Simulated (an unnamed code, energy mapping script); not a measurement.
# TiBr2: J from the energies of magnetic orders

Wanted: the magnetic order of TiBr2, its couplings and an estimate of its ordering temperature, by r²SCANh.

Calculated with the unnamed code; r²SCANh; plane waves, collinear spin, no spin–orbit coupling.

The database entry behind the starting cell has ideal inner coordinates that were not refined, so it need not match the best structure at ambient conditions.

**1. The structure**

Symmetry: P-3m1, No. 164, trigonal system. Conventional cell: a = 3.629 Å, b = 3.629 Å, c = 6.492 Å, α = 90.00°, β = 90.00°, γ = 120.00°. Ti has 6 Br at 2.65 Å nearest. Nearest to Br lie 3 Ti at 2.65 Å. Farther neighbours and most contacts between anions are not listed.

Coordinates:

```cif
data_structure
_symmetry_space_group_name_H-M 'P 1'
_symmetry_Int_Tables_number 1
_cell_length_a 3.6290
_cell_length_b 3.6290
_cell_length_c 6.4920
_cell_angle_alpha 90.000
_cell_angle_beta 90.000
_cell_angle_gamma 120.000
_cell_volume 74.04
loop_
_atom_site_label
_atom_site_type_symbol
_atom_site_fract_x
_atom_site_fract_y
_atom_site_fract_z
_atom_site_occupancy
Ti1 Ti 0.00000 0.00000 0.00000 1
Br2 Br 0.33333 0.66667 0.25000 1
Br3 Br 0.66667 0.33333 0.75000 1
```

Exact exchange localises the open shell without a U to choose, and it is dear.

**2. Parallel start in cell A (6 atoms)**

The parallel order is the zero of energy for this cell and mesh.

Input file input.yaml:

```yaml
crystal:
  lattice:
    - [-3.629, 0.0, 0.0]
    - [0.0, 6.28561238, 0.0]
    - [1.8145, -3.14280619, -6.492]
  atoms:
    - { symbol: Ti, position: [0.0, 0.0, 0.0], spin: 1.0 }
    - { symbol: Ti, position: [0.5, 0.5, 0.0], spin: 1.0 }
    - { symbol: Br, position: [0.875, 0.208333334, 0.75] }
    - { symbol: Br, position: [0.375, 0.708333333, 0.75] }
    - { symbol: Br, position: [0.125, 0.791666666, 0.25] }
    - { symbol: Br, position: [0.625, 0.291666667, 0.25] }
magnetization:
  spin_polarized: true
kpoints:
  mp_grid: { grid: [5, 3, 5] }
hamiltonian:
  xc: r2scanh
scf:
  occupations: { method: fermi_dirac, width: 0.05 }
output:
  eigenvalues: true
```

Command:

```console
$ dft run input.yaml --threads 4 --pin off --max-ram 8192MiB --backend cpu --events-out ev --progress --plain --runs-dir out
```

Numbers of over 12 decimals in the logs are rounded to 6 here.

The log of the run:

```text
Engine: dft, aarch64-unknown-linux-gnu
Pseudopotentials: kind: paw
Pseudopotential: Ti, paw, valence charge 12, recommended cutoff 500 eV (meta_gga), Ti.paw
Pseudopotential: Br, paw, valence charge 7, recommended cutoff 500 eV (meta_gga), Br.paw
Functional definition: r2SCANh
  parameter a = 0.1
  parameter k0 = 0.174
  parameter k1 = 0.065
  parameter a1 = 4.9479
  exchange = (1 - a)*r2scan_x(k0 = k0, k1 = k1, a1 = a1) + a*exact_x
  correlation = r2scan_c
Crystal: 6 atoms, lattice volume = 148.086 Å³
Basis set: ecut = 500 eV, 3787 PW (Γ), exchange–correlation on 108×192×240 points (64 copies of the dense FFT grid, shifted against one another)
Bands: 33, of which v1, the nominal top of the filled ones, is band 26 counted from 1 (25 counted from 0)
Symmetry: 8 space group operations
Space group: P-3m1 (ITA 164), of the structure as read, at distance tolerance 5.3e-5 Å
Magnetic group: BNS 164.85 (UNI 1315), of the structure as read, at distance tolerance 5.3e-5 Å
k-points: 24 of 75
Non-local potential: Ti, projectors of the file, l = 0: 3, l = 1: 2, l = 2: 3, l = 3: 1
Non-local potential: Br, projectors of the file, l = 0: 2, l = 1: 2, l = 2: 2
PAW form: soft (Blöchl's): semilocal exchange-correlation on the pseudo side does not see the compensation charge
PAW frozen core: Ti, regenerated for the run's functional, and the local potential with it (the file was generated under x = pbe(κ = 0.804, μ = 0.219515), c = pbe(β = 0.066725))
PAW frozen core: Br, regenerated for the run's functional, and the local potential with it (the file was generated under x = pbe(κ = 0.804, μ = 0.219515), c = pbe(β = 0.066725))
PAW one-centre angular grid: Ti, 590 points (default); XC on 160 Gauss nodes
PAW one-centre angular grid: Br, 302 points (default); XC on 160 Gauss nodes
Initial density: superposition of atomic densities (chi_scale 0.1, normalization cell, long waves kept (reshape's long-wave potential 0.16 eV rms))
Starting moments: Σ|m| = 2 μB on 2 of 6 sites
Initial wavefunctions: pseudopotential atomic-orbital guess
Functional: x = r2scan, c = r2scan; τ floored in thin density (d = 2e-4 eV/Å³), warm-up for x = 0.9 r2scan + 0.1 exact, c = r2scan; τ floored in thin density (d = 2e-4 eV/Å³)
SCF iter   1: F=—  HF=-16197.341845 eV  |F-HF|=—  |Δ(HF+E_count)|=         —  Δρ=1.03e-1 (↑1.03e-1 ↓5.79e-2)  dr2=9.52e1  dr2_τ=4.71e-1  dr2_m=9.21e-1  M=3.343 μB ∫|m|=3.887 μB  β_m=1.00  ethr=1.00e-1  ⟨swp⟩=3.1  Hψ=4339  notcnv=0
preconditioner: auto → Kerker (q_TF=auto, 2.292 Å⁻¹)  [metal: Δε(μ)=0.005 eV  Ē_g=6.145 eV  σ=0.050 eV  W_gap=0.03  n_scr=38 (ndim 8)  ℏωp=18.3 eV  f_vac=0.012  D(μ)=10.76/eV (n_scr^D=126)]
spin=Collinear: Kerker preconditioning applied to the charge; magnetization (m = ρ↑ − ρ↓) channel mixes plain (no charge-response kernel on spin).
SCF iter   2: F=—  HF=-16188.294480 eV  |F-HF|=—  |Δ(HF+E_count)|=    9.05e0  Δρ=2.58e-2 (↑2.58e-2 ↓1.64e-2)  dr2=1.08e1  dr2_τ=1.59e-1  dr2_m=1.07e-1  M=3.950 μB ∫|m|=4.025 μB  β_m=1.00  ethr=1.00e-1  ⟨swp⟩=3.5  Hψ=3474  notcnv=0
SCF iter   3: F=—  HF=-16188.438200 eV  |F-HF|=—  |Δ(HF+E_count)|=   1.44e-1  Δρ=1.53e-2 (↑1.53e-2 ↓1.08e-2)  dr2=4.18e0  dr2_τ=1.20e-2  dr2_m=1.75e-2  M=4.000 μB ∫|m|=4.079 μB  β_m=1.00  ethr=2.08e-2  ⟨swp⟩=3.7  Hψ=3556  notcnv=0
SCF iter   4: F=—  HF=-16188.017949 eV  |F-HF|=—  |Δ(HF+E_count)|=   4.20e-1  Δρ=8.25e-3 (↑8.25e-3 ↓5.66e-3)  dr2=4.98e-1  dr2_τ=1.05e-2  dr2_m=7.37e-3  M=3.999 μB ∫|m|=4.077 μB  β_m=0.30  ethr=8.04e-3  ⟨swp⟩=4.2  Hψ=4271  notcnv=0
SCF iter   5: F=—  HF=-16188.052794 eV  |F-HF|=—  |Δ(HF+E_count)|=   3.48e-2  Δρ=5.11e-3 (↑5.11e-3 ↓4.28e-3)  dr2=1.63e-1  dr2_τ=1.20e-3  dr2_m=2.36e-3  M=4.000 μB ∫|m|=4.084 μB  β_m=1.00  ethr=9.59e-4  ⟨swp⟩=3.6  Hψ=3542  notcnv=0  defer=2
SCF iter   6: F=—  HF=-16188.095227 eV  |F-HF|=—  |Δ(HF+E_count)|=   4.24e-2  Δρ=5.14e-3 (↑5.14e-3 ↓3.29e-3)  dr2=1.04e-1  dr2_τ=2.93e-3  dr2_m=2.05e-3  M=4.000 μB ∫|m|=4.112 μB  β_m=1.00  ethr=3.14e-4  ⟨swp⟩=4.8  Hψ=4720  notcnv=0  defer=10
SCF iter   7: F=—  HF=-16188.104757 eV  |F-HF|=—  |Δ(HF+E_count)|=   9.53e-3  Δρ=1.62e-3 (↑1.62e-3 ↓1.27e-3)  dr2=1.95e-2  dr2_τ=3.69e-4  dr2_m=4.19e-4  M=4.000 μB ∫|m|=4.109 μB  β_m=0.30  ethr=1.99e-4  ⟨swp⟩=4.5  Hψ=4284  notcnv=0  defer=8
SCF iter   8: F=—  HF=-16188.108962 eV  |F-HF|=—  |Δ(HF+E_count)|=   4.20e-3  Δρ=1.66e-3 (↑1.66e-3 ↓6.15e-4)  dr2=8.42e-3  dr2_τ=1.70e-4  dr2_m=6.08e-4  M=4.000 μB ∫|m|=4.104 μB  β_m=0.30  ethr=3.75e-5  ⟨swp⟩=5.1  Hψ=4428  notcnv=0  defer=13
Mixer restart at iter 8: flushing history
spin-set hold released at iteration 8 (site moments contracting): the magnetisation degrees of freedom join the quasi-Newton model from the next iteration; the mixer history was flushed
SCF iter   9: F=—  HF=-16188.110997 eV  |F-HF|=—  |Δ(HF+E_count)|=   2.03e-3  Δρ=9.18e-4 (↑9.18e-4 ↓4.21e-4)  dr2=3.35e-3  dr2_τ=2.92e-5  dr2_m=1.97e-4  M=4.000 μB ∫|m|=4.106 μB  β_m=0.53  ethr=1.62e-5  ⟨swp⟩=3.4  Hψ=3454  notcnv=0  defer=3
[...]
SCF 1 converged in 20 iterations: F = -16188.114950 eV  dr2 = 7.31e-10
  greatest PAW one-centre occupation: 1.003 electrons in one spin orbital (limit 2), on the Ti atom at site 1 (counted from 0), in its partial waves of l = 1
Initial density: handed on by an earlier stage of this run
Starting moments: Σ|m| = 2 μB on 2 of 6 sites; this step starts from the density that it was given
Initial wavefunctions: those handed on with the density
Functional: x = 0.9 r2scan + 0.1 exact, c = r2scan; τ floored in thin density (d = 2e-4 eV/Å³)
Frozen-core exchange: fock
[...]
preconditioner: auto → Kerker (q_TF=auto, 2.292 Å⁻¹)  [metal: Δε(μ)=0.039 eV  Ē_g=7.495 eV  σ=0.050 eV  W_gap=0.19  n_scr=38 (ndim 8)  ℏωp=16.1 eV  f_vac=0.030  D(μ)=2.35/eV (n_scr^D=6)]
spin=Collinear: Kerker preconditioning applied to the charge; magnetization (m = ρ↑ − ρ↓) channel mixes plain (no charge-response kernel on spin).
[...]
SCF 2 stopped early in 13 iterations: F = -16186.657782 eV  dr2 = 1.91e-4
  greatest PAW one-centre occupation: 1.004 electrons in one spin orbital (limit 2), on the Ti atom at site 1 (counted from 0), in its partial waves of l = 1
hybrid outer 1: dexx = +5.806e-1 eV, tail = 9.47e-4 eV
Frozen-core exchange: fock
[...]
preconditioner: auto → none  [insulator: Δε(μ)=0.963 eV  Ē_g=10.597 eV  σ=0.050 eV  W_gap=1.00  n_scr=38 (ndim 8)  ℏωp=18.3 eV  f_vac=0.030  D(μ)=0.00/eV (n_scr^D=0)]
[...]
Mixer restart at iter 10: flushing history
SCF iter  11: F=—  HF=-16186.656959 eV  |F-HF|=—  |Δ(HF+E_count)|=   9.87e-6  Δρ=1.26e-4 (↑1.26e-4 ↓1.96e-6)  dr2=9.45e-6  dr2_τ=3.78e-7  dr2_m=5.42e-6  M=4.000 μB ∫|m|=4.098 μB  β_m=0.60  ethr=3.00e-10  ⟨swp⟩=5.9  Hψ=5142  notcnv=0  defer=8
SCF iter  12: F=—  HF=-16186.656971 eV  |F-HF|=—  |Δ(HF+E_count)|=   1.18e-5  Δρ=6.11e-5 (↑6.11e-5 ↓7.64e-6)  dr2=1.78e-6  dr2_τ=3.46e-8  dr2_m=1.50e-6  M=4.000 μB ∫|m|=4.098 μB  β_m=0.80  ethr=3.00e-10  ⟨swp⟩=5.4  Hψ=5124  notcnv=0  defer=2
SCF iter  13: F=—  HF=-16186.656977 eV  |F-HF|=—  |Δ(HF+E_count)|=   5.84e-6  Δρ=2.69e-5 (↑2.69e-5 ↓3.99e-6)  dr2=4.94e-7  dr2_τ=9.02e-9  dr2_m=2.93e-7  M=4.000 μB ∫|m|=4.098 μB  β_m=0.90  ethr=3.00e-10  ⟨swp⟩=5.5  Hψ=4936  notcnv=0  defer=3
SCF iter  14: F=—  HF=-16186.656979 eV  |F-HF|=—  |Δ(HF+E_count)|=   2.60e-6  Δρ=1.68e-5 (↑1.68e-5 ↓6.59e-6)  dr2=1.49e-6  dr2_τ=9.36e-9  dr2_m=7.98e-8  M=4.000 μB ∫|m|=4.098 μB  β_m=0.75  ethr=3.00e-10  ⟨swp⟩=5.6  Hψ=5355  notcnv=0  defer=3
SCF iter  15: F=—  HF=-16186.656979 eV  |F-HF|=—  |Δ(HF+E_count)|=   2.87e-7  Δρ=9.69e-6 (↑9.69e-6 ↓2.62e-6)  dr2=2.73e-7  dr2_τ=2.81e-9  dr2_m=2.87e-8  M=4.000 μB ∫|m|=4.098 μB  β_m=0.84  ethr=3.00e-10  ⟨swp⟩=5.2  Hψ=4978  notcnv=0  defer=3
SCF iter  16: F=-16186.656980 eV  HF=-16186.656980 eV  |F-HF|=2.29e-8  |Δ(HF+E_count)|=   6.72e-7  Δρ=8.65e-6 (↑8.65e-6 ↓1.26e-6)  dr2=1.02e-7  dr2_τ=1.48e-9  dr2_m=2.60e-8  M=4.000 μB ∫|m|=4.098 μB  ethr=3.00e-10  ⟨swp⟩=5.2  Hψ=4245  notcnv=0  defer=5
SCF 3 stopped early in 16 iterations: F = -16186.656980 eV  dr2 = 1.02e-7
hybrid outer 2: dexx = +2.257e-3 eV, tail = 4.05e-6 eV, Δε = 3.25e-2 eV (about 2.06e-3 eV left of the loop's levels)
Frozen-core exchange: fock
SCF iter   1: F=—  HF=-16186.656988 eV  |F-HF|=—  |Δ(HF+E_count)|=         —  Δρ=8.16e-6 (↑8.16e-6 ↓1.28e-6)  dr2=1.25e-7  dr2_τ=3.87e-9  dr2_m=2.54e-8  M=4.000 μB ∫|m|=4.098 μB  β_m=0.30  ethr=1.58e-8  ⟨swp⟩=6.6  Hψ=4023  notcnv=0
preconditioner: auto → none  [insulator: Δε(μ)=0.961 eV  Ē_g=10.596 eV  σ=0.050 eV  W_gap=1.00  n_scr=38 (ndim 8)  ℏωp=18.3 eV  f_vac=0.030  D(μ)=0.00/eV (n_scr^D=0)]
SCF iter   2: F=—  HF=-16186.656988 eV  |F-HF|=—  |Δ(HF+E_count)|=   2.27e-7  Δρ=7.04e-6 (↑7.04e-6 ↓9.32e-7)  dr2=8.95e-8  dr2_τ=1.39e-9  dr2_m=1.98e-8  M=4.000 μB ∫|m|=4.098 μB  β_m=0.65  ethr=4.89e-11  ⟨swp⟩=5.1  Hψ=3667  notcnv=0  defer=13
SCF iter   3: F=-16186.656988 eV  HF=-16186.656988 eV  |F-HF|=2.95e-8  |Δ(HF+E_count)|=   3.09e-7  Δρ=6.66e-6 (↑6.66e-6 ↓9.44e-7)  dr2=3.62e-8  dr2_τ=6.15e-10  dr2_m=1.73e-8  M=4.000 μB ∫|m|=4.098 μB  ethr=3.02e-11  ⟨swp⟩=5.7  Hψ=4709  notcnv=0  defer=7
SCF 4 converged in 3 iterations: F = -16186.656988 eV  dr2 = 3.62e-8
hybrid outer 3: dexx = +8.143e-7 eV, tail = 2.89e-7 eV, Δε = 5.64e-4 eV (about 4.07e-4 eV left of the loop's levels)
this state was not tested for a lower state beside it, because the functional holds exact exchange (a hybrid, or Hartree-Fock), whose exchange loop this test does not read (fock_operator); the stability check (scf.self_checks: high) cannot read this state: a pseudopotential is PAW: the check reads norm-conserving sets alone
hybrid SCF converged: 3 outer / 32 inner (+20 warm-up), last move |dexx| = 8.14e-7 eV, tail = 2.89e-7 eV
Magnetization: 4.0000 μB (28.0000 up, 24.0000 down)
Absolute magnetization: 4.0926 μB (∫|ρ↑−ρ↓|, with the PAW one-centre terms)
Spin contamination: 0.0115 ħ² per cell (⟨S²⟩ above its minimum at these occupations)
Per-site moments (μB) at R_I (Å): [(1.582663, 1.093242), (1.582663, 1.093242), (0.011214, 1.093242), (0.011214, 1.093242), (0.011214, 1.093242), (0.011214, 1.093242)]
Free energy (F): -16186.656988 eV
Frozen-core exchange: fock
Harris-Foulkes:  -16186.656988 eV  (|F-HF|=2.95e-8)
Internal energy: -16186.656985 eV  (E = F + TS)
E sigma→0 (E₀):  -16186.656987 eV
Entropy (-TS):   -0.000003 eV (-0.001 meV/atom)
Fermi energy:    7.932809 eV
--- Per-component energies (eV) ---
  E_band       = -549.688645
  E_kinetic    = 1087.959930
  E_local      = -3777.166182  (includes V_loc(G=0)·N_el)
  E_nonlocal   = 307.374567
  E_hartree    = 1484.219810
  E_xc         = -1081.841555
  E_vxc        = -656.624660  (∫ρ·V_xc dr)
  E_exx        = -62.916318  (= α·E_x^exact, valence–valence)
  E_paw        = -11246.469286  (= ΣΔE_a)
  E_vpaw       = -388.749396  (= ΣTr[D̂ρ^β])
  E_aug_tail   = 0.000197  (compensation charges beyond the density's cutoff)
  E_vtau       = 34.906910  (kinetic-family band-sum trace: ∫τ·v_τ [+ j·A + Jᵃ·Aᵃ] dr)
  E_ewald      = -2896.143273
  E_core_change = -1.674873  (= ΣΔE_core)
  E_smearing   = -0.000003  (= −TS)
  E_closure    = -0.000000  (closes the sum)
  Σ components = -16186.656988   (vs F -16186.656988, Δ=1.82e-12)
--- Band table (eV; the first three rows and the last of 48) ---
  k-point 0 ↑: bands = [... 22 lower, 4.1160, 4.1161, 5.9035, 6.2684, 6.2697, 7.3832, 8.3679, 9.4479, ... 3 higher]
  k-point 1 ↑: bands = [... 22 lower, 4.0834, 4.0836, 5.9256, 6.2662, 6.2676, 7.3922, 8.4846, 9.4351, ... 3 higher]
  k-point 2 ↑: bands = [... 22 lower, 4.0283, 4.0285, 5.9592, 6.2626, 6.2640, 7.4063, 8.6007, 9.4139, ... 3 higher]
  k-point 23 ↓: bands = [... 22 lower, 2.9260, 3.2362, 9.0410, 9.3125, 11.1185, 11.1206, 11.1979, 11.2076, ... 3 higher]
```

It took 4.7 min on 4 threads of Arm Neoverse V1, shared host; peak memory 5.7 GiB.

Spin moment in the sphere by atom:

```
atom  spin moment in the sphere (μB)
 Ti1                            1.58
 Ti2                            1.58
 Br3                            0.01
 Br4                            0.01
 Br5                            0.01
 Br6                            0.01
```

The run ends ferromagnetic.

**3. Run 2 (compensated +−; cell A, 6 atoms)**

This order reverses 4 of the 6 neighbours at 3.63 Å, counted for an average magnetic atom.

input.yaml: that of step 2 with these lines changed.

```diff
@@ -7,3 +7,3 @@
     - { symbol: Ti, position: [0.0, 0.0, 0.0], spin: 1.0 }
-    - { symbol: Ti, position: [0.5, 0.5, 0.0], spin: 1.0 }
+    - { symbol: Ti, position: [0.5, 0.5, 0.0], spin: -1.0 }
     - { symbol: Br, position: [0.875, 0.208333334, 0.75] }
```

The log of the run:

```text
[...]
Crystal: 6 atoms, lattice volume = 148.086 Å³
Basis set: ecut = 500 eV, 3787 PW (Γ), exchange–correlation on 108×192×240 points (64 copies of the dense FFT grid, shifted against one another)
Bands: 33, of which v1, the nominal top of the filled ones, is band 26 counted from 1 (25 counted from 0)
Symmetry: 4 space group operations
[...]
k-points: 24 of 75
[...]
Starting moments: Σ|m| = 2 μB on 2 of 6 sites
Starting magnetic order: antiferromagnet; a translation exchanges its spin sublattices: spin-degenerate at every k-point
[...]
the translation (0.5, 0.5, 0) carries every atom to within crystal.symmetry.tolerance of an atom of its element with the starting moment reversed, but both spin channels are solved: under a hybrid functional one channel is solved only on norm-conserving pseudopotentials (hamiltonian.pseudopotentials.kind)
SCF iter   1: F=—  HF=-16197.402849 eV  |F-HF|=—  |Δ(HF+E_count)|=         —  Δρ=8.37e-2 (↑8.37e-2 ↓8.36e-2)  dr2=9.55e1  dr2_τ=4.68e-1  dr2_m=8.45e-1  M=0.000 μB ∫|m|=3.679 μB  β_m=1.00  ethr=1.00e-1  ⟨swp⟩=3.1  Hψ=4357  notcnv=0
[...]
SCF iter  13: F=-16188.262673 eV  HF=-16188.262675 eV  |F-HF|=2.26e-6  |Δ(HF+E_count)|=   2.54e-5  Δρ=7.15e-5 (↑7.15e-5 ↓7.04e-5)  dr2=1.33e-5  dr2_τ=1.91e-7  dr2_m=3.22e-6  M=0.000 μB ∫|m|=3.721 μB  ethr=1.79e-7  ⟨swp⟩=3.8  Hψ=3265  notcnv=0  defer=1
SCF 1 stopped early in 13 iterations: F = -16188.262673 eV  dr2 = 1.33e-5
[...]
Frozen-core exchange: fock
SCF iter   1: F=—  HF=-16186.791789 eV  |F-HF|=—  |Δ(HF+E_count)|=         —  Δρ=2.53e-3 (↑2.53e-3 ↓2.51e-3)  dr2=1.80e-2  dr2_τ=5.92e-4  dr2_m=4.35e-3  M=0.000 μB ∫|m|=3.813 μB  β_m=0.30  ethr=2.55e-7  ⟨swp⟩=12.3  Hψ=9578  notcnv=0
[...]
SCF iter   7: F=-16186.820399 eV  HF=-16186.820398 eV  |F-HF|=1.01e-6  |Δ(HF+E_count)|=   1.16e-5  Δρ=8.25e-5 (↑8.25e-5 ↓7.44e-5)  dr2=1.30e-5  dr2_τ=2.05e-7  dr2_m=4.91e-6  M=0.000 μB ∫|m|=3.868 μB  ethr=2.11e-8  ⟨swp⟩=3.7  Hψ=6690  notcnv=0  defer=31
SCF 2 stopped early in 7 iterations: F = -16186.820399 eV  dr2 = 1.30e-5
hybrid outer 1: dexx = +3.408e-2 eV, tail = 6.31e-5 eV
Frozen-core exchange: fock
SCF iter   1: F=—  HF=-16186.820466 eV  |F-HF|=—  |Δ(HF+E_count)|=         —  Δρ=3.67e-5 (↑3.52e-5 ↓3.67e-5)  dr2=1.35e-5  dr2_τ=1.28e-7  dr2_m=4.36e-7  M=0.000 μB ∫|m|=3.868 μB  β_m=0.30  ethr=6.06e-7  ⟨swp⟩=6.5  Hψ=4192  notcnv=0
[...]
SCF iter   7: F=-16186.820501 eV  HF=-16186.820501 eV  |F-HF|=2.26e-8  |Δ(HF+E_count)|=   2.74e-7  Δρ=7.23e-6 (↑5.76e-6 ↓7.23e-6)  dr2=7.80e-8  dr2_τ=1.32e-9  dr2_m=3.61e-8  M=0.000 μB ∫|m|=3.868 μB  ethr=7.87e-10  ⟨swp⟩=4.3  Hψ=4234  notcnv=0  defer=6
SCF 3 converged in 7 iterations: F = -16186.820501 eV  dr2 = 7.80e-8
[...]
Magnetization: 0.0000 μB (26.0000 up, 26.0000 down)
Absolute magnetization: 3.8564 μB (∫|ρ↑−ρ↓|, with the PAW one-centre terms)
[...]
Per-site moments (μB) at R_I (Å): [(1.511169, 1.093242), (-1.511164, 1.093242), (0.00225808, 1.093242), (-0.00226049, 1.093242), (0.00225808, 1.093242), (-0.00226049, 1.093242)]
Free energy (F): -16186.820499 eV
Frozen-core exchange: fock
[...]
Internal energy: -16186.820499 eV  (E = F + TS)
E sigma→0 (E₀):  -16186.820499 eV
Entropy (-TS):   -0.000000 eV (-0.000 meV/atom)
Fermi energy:    7.708854 eV
[...]
--- Band table (eV; the first three rows and the last of 48) ---
  k-point 0 ↑: bands = [... 22 lower, 4.1295, 4.1462, 6.1927, 6.6885, 8.4501, 9.1745, 10.1850, 10.5041, ... 3 higher]
  k-point 1 ↑: bands = [... 22 lower, 4.0969, 4.1132, 6.2047, 6.6917, 8.5188, 9.2136, 10.2296, 10.5470, ... 3 higher]
  k-point 2 ↑: bands = [... 22 lower, 4.0415, 4.0575, 6.2228, 6.6964, 8.5757, 9.2573, 10.3029, 10.6088, ... 3 higher]
  k-point 23 ↓: bands = [... 22 lower, 2.8849, 3.1551, 6.3524, 6.7004, 9.0776, 10.1063, 10.4376, 10.6463, ... 3 higher]
```

Wall time 3.3 min (4 threads); peak memory 5.7 GiB; 12 min of CPU time.

Spin moment in the sphere by atom:

```
atom  spin moment in the sphere (μB)
 Ti1                            1.51
 Ti2                           -1.51
 Br3                            0.00
 Br4                            0.00
 Br5                            0.00
 Br6                            0.00
```

The run ends antiferromagnetic, 81.76 meV a magnetic atom below the parallel order of its cell.

**4. Mapping onto a Heisenberg model**

Each energy difference is a sum of couplings weighted by the pairs that the order reverses. A few near shells are fitted to the differences by least squares. Energies are those extrapolated to zero occupation width, not the free energies F.

Energies from the parallel order of the same cell:

```
         order  atoms  energy (meV a magnetic atom)  moments (μB)  moments kept as typed  opposed neighbours at 3.63 Å
      parallel      6                          0.00          1.58                    yes                             0
compensated +−      6                        -81.76          1.51                    yes                             4
```

The Heisenberg fit (each pair counts twice, positive J is ferromagnetic):

```
 pair  distance (Å)  neighbours  J (meV)
Ti–Ti          3.63           6    -10.2
```

These orders cannot tell some unfitted shells from fitted ones: the value at 3.63 Å holds J(3.63) + J(6.29) + 0.5 J(6.49); other unfitted shells add to the values wholly or in part. No temperature is drawn.

Limits of this fit: one energy difference fixes this value, which holds the part of every shell that the order reverses; open shells started apart.

**5. Beside the first set of runs**

The first set of orders, under PBE+U (3 eV), took 71 s of CPU time summed over its finished orders (seed run apart), these 30 min.

```
        quantity  this set  first set
J at 3.63 Å, meV     -10.2      -7.18
```

The coupling that led in the first set goes from -7.18 to -10.2 meV.

**6. Summary of results**

* lowest order tried: compensated +−
* largest fitted value (a combination of shells), Ti–Ti at 3.63 Å: -10.2 meV

In words: Of the orders tried, TiBr2 prefers the order “compensated +−” under r²SCANh, with 4 of 6 neighbours at 3.63 Å opposed. How the layers stack magnetically is not fixed by these couplings. Orders that were not tried, spirals among them, may lie lower. The coupling at 3.63 Å is 1.4 times that of the first set, at 26 times the CPU time. The largest fitted value is -10 meV, at 3.63 Å. It is a combination of shells that these orders cannot split, so neither its size nor its sign can be laid on that pair alone. The orders also reverse pairs at 6.29 and 6.49 Å, which are not fitted, so the fitted values hold their part too. No fitted order reverses the pairs at 7.26 Å, so their coupling is unknown and is set to zero in the model. 1 energy difference fixes 1 coupling with none to spare, so the fit tests nothing. In the fitted orders moments change by up to 4.5 % against the parallel run of the same cell, so their size stays put. With a near shell that the orders cannot separate, no temperature is given. The fit is in doubt: open shells started apart. The couplings are then rough, the small ones most of all.

[Logs and program files are shortened in this print: banners, set-up blocks, solver, clock and traceback lines can be left out without a mark of their own.]

[Logs are printed without paths, hosts, clocks, repeated set-up lines and the standing remarks that a program may print on its own settings, such as how far it seeks lower states.]

[Hosts, paths, dates, database ids (printed as entryN), source tags and the programs' standing remarks are cut or masked in the printed files.]

[Where a cell is said to come from a database of computed structures, the database is the Materials Project.]
